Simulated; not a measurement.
**O_i (4-fold void) (0) in a 80-atom cell of In2O3 (R-3c)**

How does the lattice of In2O3 (R-3c) respond to O_i (4-fold void) at charge 0, and which states lie at the filling edge? The model is a cell of 80 host atoms with 1 O put in.

Main program and level: unnamed code; plane-wave PAW DFT, r2SCAN; relaxation and single points of a defect supercell.

## 1. The structure

The cell holds 81 atoms: 32 In and 49 O. Cell: a = 11.607 Å, b = 11.607 Å, c = 11.607 Å, α = 56.7°, β = 56.7°, γ = 56.7°. It derives from In2O3 (space group R-3c). Nearest the centre at fractional (0.233, 0.310, 0.176): O81 at 0.00 Å, O9 at 1.93 Å, O5 at 1.93 Å, O6 at 1.93 Å, In3 at 1.93 Å, In1 at 2.49 Å, In24 at 2.53 Å, In12 at 2.69 Å.

The host's dielectric constants go in as inputs: (5.22, 5.22, 4.98) for the electrons alone, (12.14, 12.14, 15.15) with the ions, computed on the host (DFPT, PBEsol, on the r2SCAN cell), and a cell off the functional's own equilibrium shifts the ionic part.

The cell's shortest repeat is 11.0 Å.

## 2. Relaxation, r2SCAN

Each atom starts 0.05 Å or so off its site in a random direction. Forces are taken at one point at (¼, ¼, ¼).

q0.relax/input.yaml

```yaml
crystal:
  lattice:
    - [5.50869548, 3.18044685, 9.70899349]
    - [-5.50869548, 3.18044685, 9.70899349]
    - [0.0, -6.36089361, 9.70899352]
  atoms:
    - { symbol: In, position: [0.32146711, 0.32146711, 0.32146711] }
    - { symbol: In, position: [0.42853289, 0.42853289, 0.42853289] }
    - { symbol: In, position: [0.17853289, 0.17853289, 0.17853289] }
    - { symbol: In, position: [0.07146711, 0.07146711, 0.07146711] }
    - { symbol: O, position: [0.02329444, 0.375, 0.22670556] }
    - { symbol: O, position: [0.375, 0.22670556, 0.02329444] }
    - { symbol: O, position: [0.22670556, 0.02329444, 0.375] }
    - { symbol: O, position: [0.47670556, 0.125, 0.27329444] }
    - { symbol: O, position: [0.27329444, 0.47670556, 0.125] }
    - { symbol: O, position: [0.125, 0.27329444, 0.47670556] }
    - { symbol: In, position: [0.32146711, 0.32146711, 0.82146711] }
    - { symbol: In, position: [0.42853289, 0.42853289, 0.92853289] }
    - { symbol: In, position: [0.17853289, 0.17853289, 0.67853289] }
    - { symbol: In, position: [0.07146711, 0.07146711, 0.57146711] }
    - { symbol: O, position: [0.02329444, 0.375, 0.72670556] }
    - { symbol: O, position: [0.375, 0.22670556, 0.52329444] }
    - { symbol: O, position: [0.22670556, 0.02329444, 0.875] }
    - { symbol: O, position: [0.47670556, 0.125, 0.77329444] }
    - { symbol: O, position: [0.27329444, 0.47670556, 0.625] }
    - { symbol: O, position: [0.125, 0.27329444, 0.97670556] }
    - { symbol: In, position: [0.32146711, 0.82146711, 0.32146711] }
    - { symbol: In, position: [0.42853289, 0.92853289, 0.42853289] }
    - { symbol: In, position: [0.17853289, 0.67853289, 0.17853289] }
    - { symbol: In, position: [0.07146711, 0.57146711, 0.07146711] }
    - { symbol: O, position: [0.02329444, 0.875, 0.22670556] }
    - { symbol: O, position: [0.375, 0.72670556, 0.02329444] }
    - { symbol: O, position: [0.22670556, 0.52329444, 0.375] }
    - { symbol: O, position: [0.47670556, 0.625, 0.27329444] }
    - { symbol: O, position: [0.27329444, 0.97670556, 0.125] }
    - { symbol: O, position: [0.125, 0.77329444, 0.47670556] }
    - { symbol: In, position: [0.32146711, 0.82146711, 0.82146711] }
    - { symbol: In, position: [0.42853289, 0.92853289, 0.92853289] }
    - { symbol: In, position: [0.17853289, 0.67853289, 0.67853289] }
    - { symbol: In, position: [0.07146711, 0.57146711, 0.57146711] }
    - { symbol: O, position: [0.02329444, 0.875, 0.72670556] }
    - { symbol: O, position: [0.375, 0.72670556, 0.52329444] }
    - { symbol: O, position: [0.22670556, 0.52329444, 0.875] }
    - { symbol: O, position: [0.47670556, 0.625, 0.77329444] }
    - { symbol: O, position: [0.27329444, 0.97670556, 0.625] }
    - { symbol: O, position: [0.125, 0.77329444, 0.97670556] }
    - { symbol: In, position: [0.82146711, 0.32146711, 0.32146711] }
    - { symbol: In, position: [0.92853289, 0.42853289, 0.42853289] }
    - { symbol: In, position: [0.67853289, 0.17853289, 0.17853289] }
    - { symbol: In, position: [0.57146711, 0.07146711, 0.07146711] }
    - { symbol: O, position: [0.52329444, 0.375, 0.22670556] }
    - { symbol: O, position: [0.875, 0.22670556, 0.02329444] }
    - { symbol: O, position: [0.72670556, 0.02329444, 0.375] }
    - { symbol: O, position: [0.97670556, 0.125, 0.27329444] }
    - { symbol: O, position: [0.77329444, 0.47670556, 0.125] }
    - { symbol: O, position: [0.625, 0.27329444, 0.47670556] }
    - { symbol: In, position: [0.82146711, 0.32146711, 0.82146711] }
    - { symbol: In, position: [0.92853289, 0.42853289, 0.92853289] }
    - { symbol: In, position: [0.67853289, 0.17853289, 0.67853289] }
    - { symbol: In, position: [0.57146711, 0.07146711, 0.57146711] }
    - { symbol: O, position: [0.52329444, 0.375, 0.72670556] }
    - { symbol: O, position: [0.875, 0.22670556, 0.52329444] }
    - { symbol: O, position: [0.72670556, 0.02329444, 0.875] }
    - { symbol: O, position: [0.97670556, 0.125, 0.77329444] }
    - { symbol: O, position: [0.77329444, 0.47670556, 0.625] }
    - { symbol: O, position: [0.625, 0.27329444, 0.97670556] }
    - { symbol: In, position: [0.82146711, 0.82146711, 0.32146711] }
    - { symbol: In, position: [0.92853289, 0.92853289, 0.42853289] }
    - { symbol: In, position: [0.67853289, 0.67853289, 0.17853289] }
    - { symbol: In, position: [0.57146711, 0.57146711, 0.07146711] }
    - { symbol: O, position: [0.52329444, 0.875, 0.22670556] }
    - { symbol: O, position: [0.875, 0.72670556, 0.02329444] }
    - { symbol: O, position: [0.72670556, 0.52329444, 0.375] }
    - { symbol: O, position: [0.97670556, 0.625, 0.27329444] }
    - { symbol: O, position: [0.77329444, 0.97670556, 0.125] }
    - { symbol: O, position: [0.625, 0.77329444, 0.47670556] }
    - { symbol: In, position: [0.82146711, 0.82146711, 0.82146711] }
    - { symbol: In, position: [0.92853289, 0.92853289, 0.92853289] }
    - { symbol: In, position: [0.67853289, 0.67853289, 0.67853289] }
    - { symbol: In, position: [0.57146711, 0.57146711, 0.57146711] }
    - { symbol: O, position: [0.52329444, 0.875, 0.72670556] }
    - { symbol: O, position: [0.875, 0.72670556, 0.52329444] }
    - { symbol: O, position: [0.72670556, 0.52329444, 0.875] }
    - { symbol: O, position: [0.97670556, 0.625, 0.77329444] }
    - { symbol: O, position: [0.77329444, 0.97670556, 0.625] }
    - { symbol: O, position: [0.625, 0.77329444, 0.97670556] }
    - { symbol: O, position: [0.232823, 0.310221, 0.176441] }
  host:
    repeats: [2, 2, 2]
    atoms:
      - { symbol: In, position: [0.64293421, 0.64293421, 0.64293421] }
      - { symbol: In, position: [0.85706579, 0.85706579, 0.85706579] }
      # ... 8 more atoms of the perfect host
basis:
  ecutwfc: 500
  xc_grid: 2
hamiltonian:
  xc: r2scan
  pseudopotentials: { kind: paw, paw: { folder: soft_1 } }
kpoints:
  mp_grid: { grid: [1, 1, 1], shift: [0.25, 0.25, 0.25] }
scf:
  occupations: { method: fixed }
  max_iter: 100
output:
  forces: true
  charged_corrections:
    epsilon: [5.22, 5.22, 4.98]
    static_epsilon: [12.14, 12.14, 15.15]
    defect_position: [0.232823, 0.310221, 0.176441]
relax:
  f_tol: 0.02
  max_steps: 80
  random_displacement: { amplitude: 0.05, seed: 6134 }
checkpoint:
  write: "../q0.relax.run"
  compress: false
  write_wavefunctions: true
  write_every: 100000
```

Launch:

```
dft run input.yaml --threads 10 --pin off --max-ram 37683MiB --backend cuda --events-out ev --progress --plain --runs-dir out
```

Numbers of over 12 decimals in the logs are rounded to 6 here.

Log:

```text
[... repeated set-up lines and file paths are left out, and long positions are rounded to six places ...]
Engine: dft, x86_64-unknown-linux-gnu
Pseudopotentials: kind: paw
Pseudopotential: In, paw, valence charge 13, recommended cutoff 500 eV (meta_gga), soft_1/In.paw
Pseudopotential: O, paw, valence charge 6, recommended cutoff 500 eV (meta_gga), soft_1/O.paw
Functional definition: r2SCAN
  parameter k0 = 0.174
  parameter k1 = 0.065
  parameter a1 = 4.9479
  exchange = r2scan_x(k0 = k0, k1 = k1, a1 = a1)
  correlation = r2scan_c
device memory: the entry about to start is reckoned to put 5.9 GiB on a device that reports 78.6 GiB free
GPU FFT provider: cuFFT
GPU libraries: cuBLAS 13.8.2, cuFFT 12.4.0, cuSOLVER 12.3.4
Crystal: 81 atoms, lattice volume = 1020.616 Å³
Basis set: ecut = 500 eV, 25859 PW (Γ), exchange–correlation on 180×180×180 points (8 copies of the dense FFT grid, shifted against one another)
Bands: 436, of which v1, the nominal top of the filled ones, is band 355 counted from 1 (354 counted from 0)
Symmetry: 1 space group operations
k-points: 1
Non-local potential: In, projectors of the file, l = 0: 2, l = 1: 2, l = 2: 2, l = 3: 1
Non-local potential: O, projectors of the file, l = 0: 2, l = 1: 2, l = 2: 1
PAW form: soft (Blöchl's): semilocal exchange-correlation on the pseudo side does not see the compensation charge
PAW frozen core: In, regenerated for the run's functional (the file was generated under x = pbe(κ = 0.804, μ = 0.219515), c = pbe(β = 0.066725))
PAW frozen core: O, regenerated for the run's functional (the file was generated under x = pbe(κ = 0.804, μ = 0.219515), c = pbe(β = 0.066725))
PAW one-centre angular grid: In, 590 points (default); XC on 160 Gauss nodes
PAW one-centre angular grid: O, 302 points (default); XC on 160 Gauss nodes
Initial density: superposition of atomic densities (chi_scale 0.1, normalization cell, long waves kept (reshape's long-wave potential 0.29 eV rms))
Initial wavefunctions: pseudopotential atomic-orbital guess
GPU buffer pool allocated for 729000 grid points (all kernels)
GPU transforms: local potential and band sums: pruned to the plane-wave sphere, on 90×90×90
Functional: x = r2scan, c = r2scan; τ floored in thin density (d = 2e-4 eV/Å³)
SCF iter   1: F=—  HF=-207461.322249 eV  |F-HF|=—  |Δ(HF+E_count)|=         —  Δρ=8.35e-2  dr2=7.53e1  dr2_τ=4.44e0  ethr=3.10e-3  ⟨swp⟩=5.0  Hψ=1260  notcnv=0  defer=79
preconditioner: auto → Resta (q_TF=auto, 2.568 Å⁻¹)  ε∞=4.0  [insulator: Δε(μ)=0.779 eV  Ē_g=17.768 eV  n_scr=294 (ndim 8)  ℏωp=31.0 eV  f_vac=0.000  ε∞_Penn≈4.0]
SCF iter   2: F=—  HF=-207455.805798 eV  |F-HF|=—  |Δ(HF+E_count)|=    5.52e0  Δρ=5.78e-2  dr2=2.85e1  dr2_τ=2.96e0  ethr=3.10e-3  ⟨swp⟩=4.0  Hψ=982  notcnv=0  defer=79
SCF iter   3: F=—  HF=-207452.688528 eV  |F-HF|=—  |Δ(HF+E_count)|=    3.12e0  Δρ=2.97e-2  dr2=7.04e0  dr2_τ=8.23e-1  ethr=3.10e-3  ⟨swp⟩=4.0  Hψ=837  notcnv=0  defer=79
SCF iter   4: F=—  HF=-207452.136686 eV  |F-HF|=—  |Δ(HF+E_count)|=   5.52e-1  Δρ=1.04e-2  dr2=9.31e-1  dr2_τ=1.30e-1  ethr=9.91e-4  ⟨swp⟩=3.0  Hψ=832  notcnv=0  defer=79
SCF iter   5: F=—  HF=-207452.068730 eV  |F-HF|=—  |Δ(HF+E_count)|=   6.80e-2  Δρ=4.72e-3  dr2=1.86e-1  dr2_τ=1.90e-2  ethr=1.31e-4  ⟨swp⟩=3.0  Hψ=832  notcnv=0  defer=79
SCF iter   6: F=—  HF=-207452.086887 eV  |F-HF|=—  |Δ(HF+E_count)|=   1.82e-2  Δρ=2.75e-3  dr2=7.02e-2  dr2_τ=6.06e-3  ethr=2.62e-5  ⟨swp⟩=3.0  Hψ=719  notcnv=0  defer=79
SCF iter   7: F=—  HF=-207452.086600 eV  |F-HF|=—  |Δ(HF+E_count)|=   2.87e-4  Δρ=1.05e-3  dr2=1.13e-2  dr2_τ=9.79e-4  ethr=9.89e-6  ⟨swp⟩=3.0  Hψ=719  notcnv=0  defer=79
SCF iter   8: F=—  HF=-207452.089702 eV  |F-HF|=—  |Δ(HF+E_count)|=   3.10e-3  Δρ=4.20e-4  dr2=1.62e-3  dr2_τ=1.52e-4  ethr=1.59e-6  ⟨swp⟩=2.0  Hψ=718  notcnv=0  defer=79
SCF iter   9: F=—  HF=-207452.085220 eV  |F-HF|=—  |Δ(HF+E_count)|=   4.48e-3  Δρ=1.33e-4  dr2=1.58e-4  dr2_τ=1.55e-5  ethr=2.28e-7  ⟨swp⟩=2.0  Hψ=792  notcnv=0  defer=76
SCF iter  10: F=—  HF=-207452.085251 eV  |F-HF|=—  |Δ(HF+E_count)|=   3.03e-5  Δρ=5.36e-5  dr2=2.67e-5  dr2_τ=2.70e-6  ethr=2.22e-8  ⟨swp⟩=2.0  Hψ=716  notcnv=0  defer=76
SCF iter  11: F=—  HF=-207452.085255 eV  |F-HF|=—  |Δ(HF+E_count)|=   3.84e-6  Δρ=3.34e-5  dr2=1.02e-5  dr2_τ=1.34e-6  ethr=1.41e-9  ⟨swp⟩=4.0  Hψ=1296  notcnv=0
SCF iter  12: F=-207452.085254 eV  HF=-207452.085254 eV  |F-HF|=1.20e-7  |Δ(HF+E_count)|=   5.08e-7  Δρ=8.02e-6  dr2=5.33e-7  dr2_τ=4.44e-8  ethr=1.41e-9  ⟨swp⟩=4.0  Hψ=1152  notcnv=0
SCF 1 converged in 12 iterations: F = -207452.085254 eV  dr2 = 5.33e-7
  greatest PAW one-centre occupation: 0.990 electrons in one spin orbital (limit 2), on the In atom at site 23 (counted from 0), in its partial waves of l = 2
relax step   1: F+E_penalty+E_count = -207452.08525417 eV  Δ(F+E_penalty+E_count) = +0.000e0 eV  max|allowed force component| = 5.090e0 eV/Å  Δτ_max = 0.0000 Å  (12 SCF iters, dr2 threshold 1.00e-5 eV, accepted)
[... the SCF cycles and remarks between the steps are left out from here to the last step ...]
relax step   2: F+E_penalty+E_count = -207454.78231840 eV  Δ(F+E_penalty+E_count) = -2.697e0 eV  max|allowed force component| = 1.987e0 eV/Å  Δτ_max = 0.1998 Å  (7 SCF iters, dr2 threshold 1.00e-4 eV, accepted)
relax step   3: F+E_penalty+E_count = -207455.79451280 eV  Δ(F+E_penalty+E_count) = -1.012e0 eV  max|allowed force component| = 1.899e0 eV/Å  Δτ_max = 0.2000 Å  (7 SCF iters, dr2 threshold 1.00e-4 eV, accepted)
relax step   4: F+E_penalty+E_count = -207456.38124438 eV  Δ(F+E_penalty+E_count) = -5.867e-1 eV  max|allowed force component| = 1.165e0 eV/Å  Δτ_max = 0.1949 Å  (6 SCF iters, dr2 threshold 1.00e-4 eV, accepted)
relax step   5: F+E_penalty+E_count = -207456.68787939 eV  Δ(F+E_penalty+E_count) = -3.066e-1 eV  max|allowed force component| = 6.874e-1 eV/Å  Δτ_max = 0.2000 Å  (6 SCF iters, dr2 threshold 1.00e-4 eV, accepted)
relax step   6: F+E_penalty+E_count = -207456.80962945 eV  Δ(F+E_penalty+E_count) = -1.218e-1 eV  max|allowed force component| = 2.117e-1 eV/Å  Δτ_max = 0.2000 Å  (6 SCF iters, dr2 threshold 1.00e-4 eV, accepted)
relax step   7: F+E_penalty+E_count = -207456.83277713 eV  Δ(F+E_penalty+E_count) = -2.315e-2 eV  max|allowed force component| = 1.364e-1 eV/Å  Δτ_max = 0.1690 Å  (7 SCF iters, dr2 threshold 4.25e-6 eV, accepted)
relax step   8: F+E_penalty+E_count = -207456.88279986 eV  Δ(F+E_penalty+E_count) = -5.002e-2 eV  max|allowed force component| = 1.016e0 eV/Å  Δτ_max = 0.1957 Å  (8 SCF iters, dr2 threshold 1.76e-6 eV, accepted)
relax step   9: F+E_penalty+E_count = -207456.98027016 eV  Δ(F+E_penalty+E_count) = -9.747e-2 eV  max|allowed force component| = 1.084e0 eV/Å  Δτ_max = 0.1955 Å  (6 SCF iters, dr2 threshold 1.00e-4 eV, accepted)
relax step  10: F+E_penalty+E_count = -207457.18798832 eV  Δ(F+E_penalty+E_count) = -2.077e-1 eV  max|allowed force component| = 1.931e-1 eV/Å  Δτ_max = 0.2000 Å  (6 SCF iters, dr2 threshold 1.00e-4 eV, accepted)
relax step  11: F+E_penalty+E_count = -207457.19357208 eV  Δ(F+E_penalty+E_count) = -5.584e-3 eV  max|allowed force component| = 5.882e-2 eV/Å  Δτ_max = 0.0384 Å  (7 SCF iters, dr2 threshold 2.33e-6 eV, accepted)
SCF iter   1: F=—  HF=-207457.187738 eV  |F-HF|=—  |Δ(HF+E_count)|=         —  Δρ=1.17e-3  dr2=4.40e-3  dr2_τ=1.32e-2  ethr=4.66e-6  ⟨swp⟩=4.0  Hψ=979  notcnv=0  defer=79
SCF iter   2: F=—  HF=-207457.190572 eV  |F-HF|=—  |Δ(HF+E_count)|=   2.83e-3  Δρ=5.76e-4  dr2=8.53e-4  dr2_τ=1.89e-4  ethr=6.19e-7  ⟨swp⟩=2.0  Hψ=831  notcnv=0  defer=79
SCF iter   3: F=—  HF=-207457.193532 eV  |F-HF|=—  |Δ(HF+E_count)|=   2.96e-3  Δρ=2.68e-4  dr2=1.64e-4  dr2_τ=3.04e-5  ethr=1.20e-7  ⟨swp⟩=2.0  Hψ=715  notcnv=0  defer=77
SCF iter   4: F=—  HF=-207457.190900 eV  |F-HF|=—  |Δ(HF+E_count)|=   2.63e-3  Δρ=4.22e-5  dr2=8.61e-6  dr2_τ=8.66e-7  ethr=2.31e-8  ⟨swp⟩=2.0  Hψ=715  notcnv=0  defer=76
SCF iter   5: F=—  HF=-207457.194044 eV  |F-HF|=—  |Δ(HF+E_count)|=   3.14e-3  Δρ=1.24e-5  dr2=1.24e-6  dr2_τ=1.40e-7  ethr=1.21e-9  ⟨swp⟩=2.0  Hψ=715  notcnv=0  defer=76
SCF iter   6: F=—  HF=-207457.194044 eV  |F-HF|=—  |Δ(HF+E_count)|=   2.67e-8  Δρ=4.87e-6  dr2=2.03e-7  dr2_τ=2.48e-8  ethr=1.75e-10  ⟨swp⟩=2.0  Hψ=715  notcnv=0  defer=76
SCF iter   7: F=-207457.194044 eV  HF=-207457.194044 eV  |F-HF|=7.86e-10  |Δ(HF+E_count)|=   2.11e-8  Δρ=1.84e-6  dr2=2.30e-8  dr2_τ=2.74e-9  ethr=1.41e-11  ⟨swp⟩=4.0  Hψ=1272  notcnv=0
SCF 12 converged in 7 iterations: F = -207457.194044 eV  dr2 = 2.30e-8
relax step  12: F+E_penalty+E_count = -207457.19404392 eV  Δ(F+E_penalty+E_count) = -4.718e-4 eV  max|allowed force component| = 1.523e-2 eV/Å  Δτ_max = 0.0129 Å  (7 SCF iters, accepted)
NSCF: frozen V_eff on 1 k-points
the band table was solved once a step of the walk had ended and its energy, with any forces and stress, was formed, with the checks that follow a solve (2121 applications of the Hamiltonian). They found nothing against the state; [...]
iter 1 solved again at ethr=3.30e-12 eV; its pass at ethr=3.10e-3 eV (dr2=2.34e-8 eV) is discarded
SCF iter   1: F=—  HF=-207457.194044 eV  |F-HF|=—  |Δ(HF+E_count)|=         —  Δρ=1.84e-6  dr2=2.30e-8  dr2_τ=2.74e-9  ethr=3.30e-12  ⟨swp⟩=2.0  Hψ=1567  notcnv=0
SCF iter   2: F=-207457.194044 eV  HF=-207457.194044 eV  |F-HF|=2.85e-9  |Δ(HF+E_count)|=   4.31e-9  Δρ=9.13e-7  dr2=6.29e-9  dr2_τ=5.71e-10  ethr=3.24e-12  ⟨swp⟩=3.0  Hψ=1150  notcnv=0
SCF 13 converged in 2 iterations: F = -207457.194044 eV  dr2 = 6.29e-9
NSCF: frozen V_eff on 1 k-points
the band table was solved once a step of the walk had ended and its energy, with any forces and stress, was formed, with the checks that follow a solve (1588 applications of the Hamiltonian). They found nothing against the state; [...]
SCF converged after 2 iterations
Free energy (F): -207457.194044 eV
Harris-Foulkes:  -207457.194044 eV  (|F-HF|=2.85e-9)
Internal energy: -207457.194044 eV  (E = F + TS)
E sigma→0 (E₀):  -207457.194044 eV
Fermi energy:    9.003531 eV
--- Per-component energies (eV) ---
  E_band       = -163.585048
  E_kinetic    = 15382.881464
  E_local      = -45203.948330  (includes V_loc(G=0)·N_el)
  E_nonlocal   = 13115.844930
  E_hartree    = 17803.297399
  E_xc         = -7634.333127
  E_vxc        = -7950.286777  (∫ρ·V_xc dr)
  E_paw        = -143784.886608  (= ΣΔE_a)
  E_vpaw       = -11626.807655  (= ΣTr[D̂ρ^β])
  E_aug_tail   = 0.010003  (compensation charges beyond the density's cutoff)
  E_vtau       = 512.126783  (kinetic-family band-sum trace: ∫τ·v_τ [+ j·A + Jᵃ·Aᵃ] dr)
  E_ewald      = -57165.392246
  E_core_change = 29.332471  (= ΣΔE_core)
  E_smearing   = -0.000000  (= −TS)
  E_closure    = -0.000000  (closes the sum)
  Σ components = -207457.194044   (vs F -207457.194044, Δ=0.00e0)
--- Forces (eV/Å), atoms counted from 1 ---
  atom   1  In     0.00197485     0.00593310     0.00504140
  atom   2  In    -0.00023732     0.00347645     0.00263832
  atom   3  In    -0.01104592     0.00412925    -0.00685774
  [... 1 atom left out ...]
  atom   5  O      0.01132401    -0.00603467     0.00628645
  atom   6  O      0.00460371     0.00306222     0.00418051
  [... 1 atom left out ...]
  atom   8  O      0.00181069    -0.00089792     0.00163550
  atom   9  O      0.00009987    -0.00188649     0.00006626
  atom  10  O      0.00193759    -0.00061499     0.00288662
  [... 1 atom left out ...]
  atom  12  In    -0.00257119    -0.00504387    -0.00238974
  [... 11 atoms left out ...]
  atom  24  In    -0.00221942    -0.00192955    -0.01063188
  [... 56 atoms left out ...]
  atom  81  O      0.00032249    -0.00189459    -0.00246614
  max |Σ_I F_I| component: 1.23e-3 eV/Å
--- Band table (eV) ---
  k-point 0: bands = ["-13.0011", "-9.8751", "-9.6075", "-9.5300", [... 428 left out ...] "19.7823", "19.9217", "19.9895", "20.0601"]
--- Relaxed structure (12 steps of the walk, 12 accepted, 0 SCFs on fresh bases) ---
  F+E_penalty+E_count = -207457.19404392 eV   max|allowed force component| = 1.523e-2 eV/Å
  atoms:
    - { symbol: In, position: [0.320832, 0.322692, 0.319223] }
    - { symbol: In, position: [0.428385, 0.427223, 0.428420] }
    - { symbol: In, position: [0.190046, 0.164268, 0.174479] }
    [... 1 atom left out ...]
    - { symbol: O, position: [-0.006922, 0.413143, 0.166195] }
    - { symbol: O, position: [0.379756, 0.224094, 0.020309] }
    [... 1 atom left out ...]
    - { symbol: O, position: [0.476429, 0.125189, 0.272872] }
    - { symbol: O, position: [0.280215, 0.484026, 0.118680] }
    - { symbol: O, position: [0.127192, 0.273110, 0.483523] }
    [... 1 atom left out ...]
    - { symbol: In, position: [0.432911, 0.427431, 0.926936] }
    [... 11 atoms left out ...]
    - { symbol: In, position: [0.078036, 0.584296, 0.062414] }
    [... 56 atoms left out ...]
    - { symbol: O, position: [0.085918, 0.336120, 0.258584] }
```

Wall time 16 s (1 × NVIDIA H100 80GB HBM3 with 10 threads of AMD EPYC 7R13 (Zen 3), shared host); peak memory 2.1 GiB.

Relaxation path:

| step | energy less that of the first step (eV) | largest force component (eV/Å) |
| --- | --- | --- |
| 1 | 0.0000 | 5.0904 |
| 2 | -2.6971 | 1.9874 |
| 3 | -3.7093 | 1.8993 |
| 4 | -4.2960 | 1.1648 |
| 5 | -4.6026 | 0.6874 |
| 6 | -4.7244 | 0.2117 |
| 7 | -4.7475 | 0.1364 |
| 8 | -4.7975 | 1.0165 |
| 9 | -4.8950 | 1.0838 |
| 10 | -5.1027 | 0.1931 |
| 11 | -5.1083 | 0.0588 |
| 12 | -5.1088 | 0.0152 |

The atoms that moved most (Å, from the sites as typed, ahead of the random displacement, the mean shift of all atoms taken out):

| atom | dx | dy | dz | length |
| --- | --- | --- | --- | --- |
| O81 | -0.955 | -0.910 | -0.382 | 1.373 |
| O5 | -0.379 | 0.407 | -0.516 | 0.758 |
| In3 | 0.139 | 0.014 | -0.071 | 0.157 |
| In24 | -0.037 | 0.116 | 0.095 | 0.155 |
| O9 | -0.005 | 0.082 | 0.072 | 0.109 |
| O20 | 0.093 | 0.025 | -0.048 | 0.107 |
| O10 | 0.010 | -0.040 | 0.081 | 0.091 |
| In42 | -0.006 | -0.044 | 0.077 | 0.089 |

The largest force component ends at 0.0152 eV/Å, within the tolerance of 0.02 eV/Å. The energy fell by 5.11 eV, counted from the randomly displaced start.

Neighbours of O81 at the end:

| atom | distance (Å) |
| --- | --- |
| O5 | 1.506 |
| In3 | 2.142 |
| In42 | 2.209 |
| In24 | 2.494 |
| O10 | 2.544 |
| O56 | 2.780 |
| O9 | 2.799 |
| In41 | 2.881 |
| O68 | 2.918 |
| O7 | 2.935 |

Among the atoms that came to bonding distance: O5–O81 1.51 Å (from 1.93).

(Continued in part 2 of 2.)

[Logs are printed without paths, hosts, clocks, repeated set-up lines and the standing remarks that a program may print on its own settings, such as how far it seeks lower states.]

[Hosts, paths, dates, database ids (printed as entryN), source tags and the programs' standing remarks are cut or masked in the printed files.]

[A defect's name tells the site on which it was built; relaxed atoms can leave that site.]

[For some hosts the program warned that the k-mesh of the response run may be too coarse for force constants and the static dielectric constant; such warnings are not shown here.]
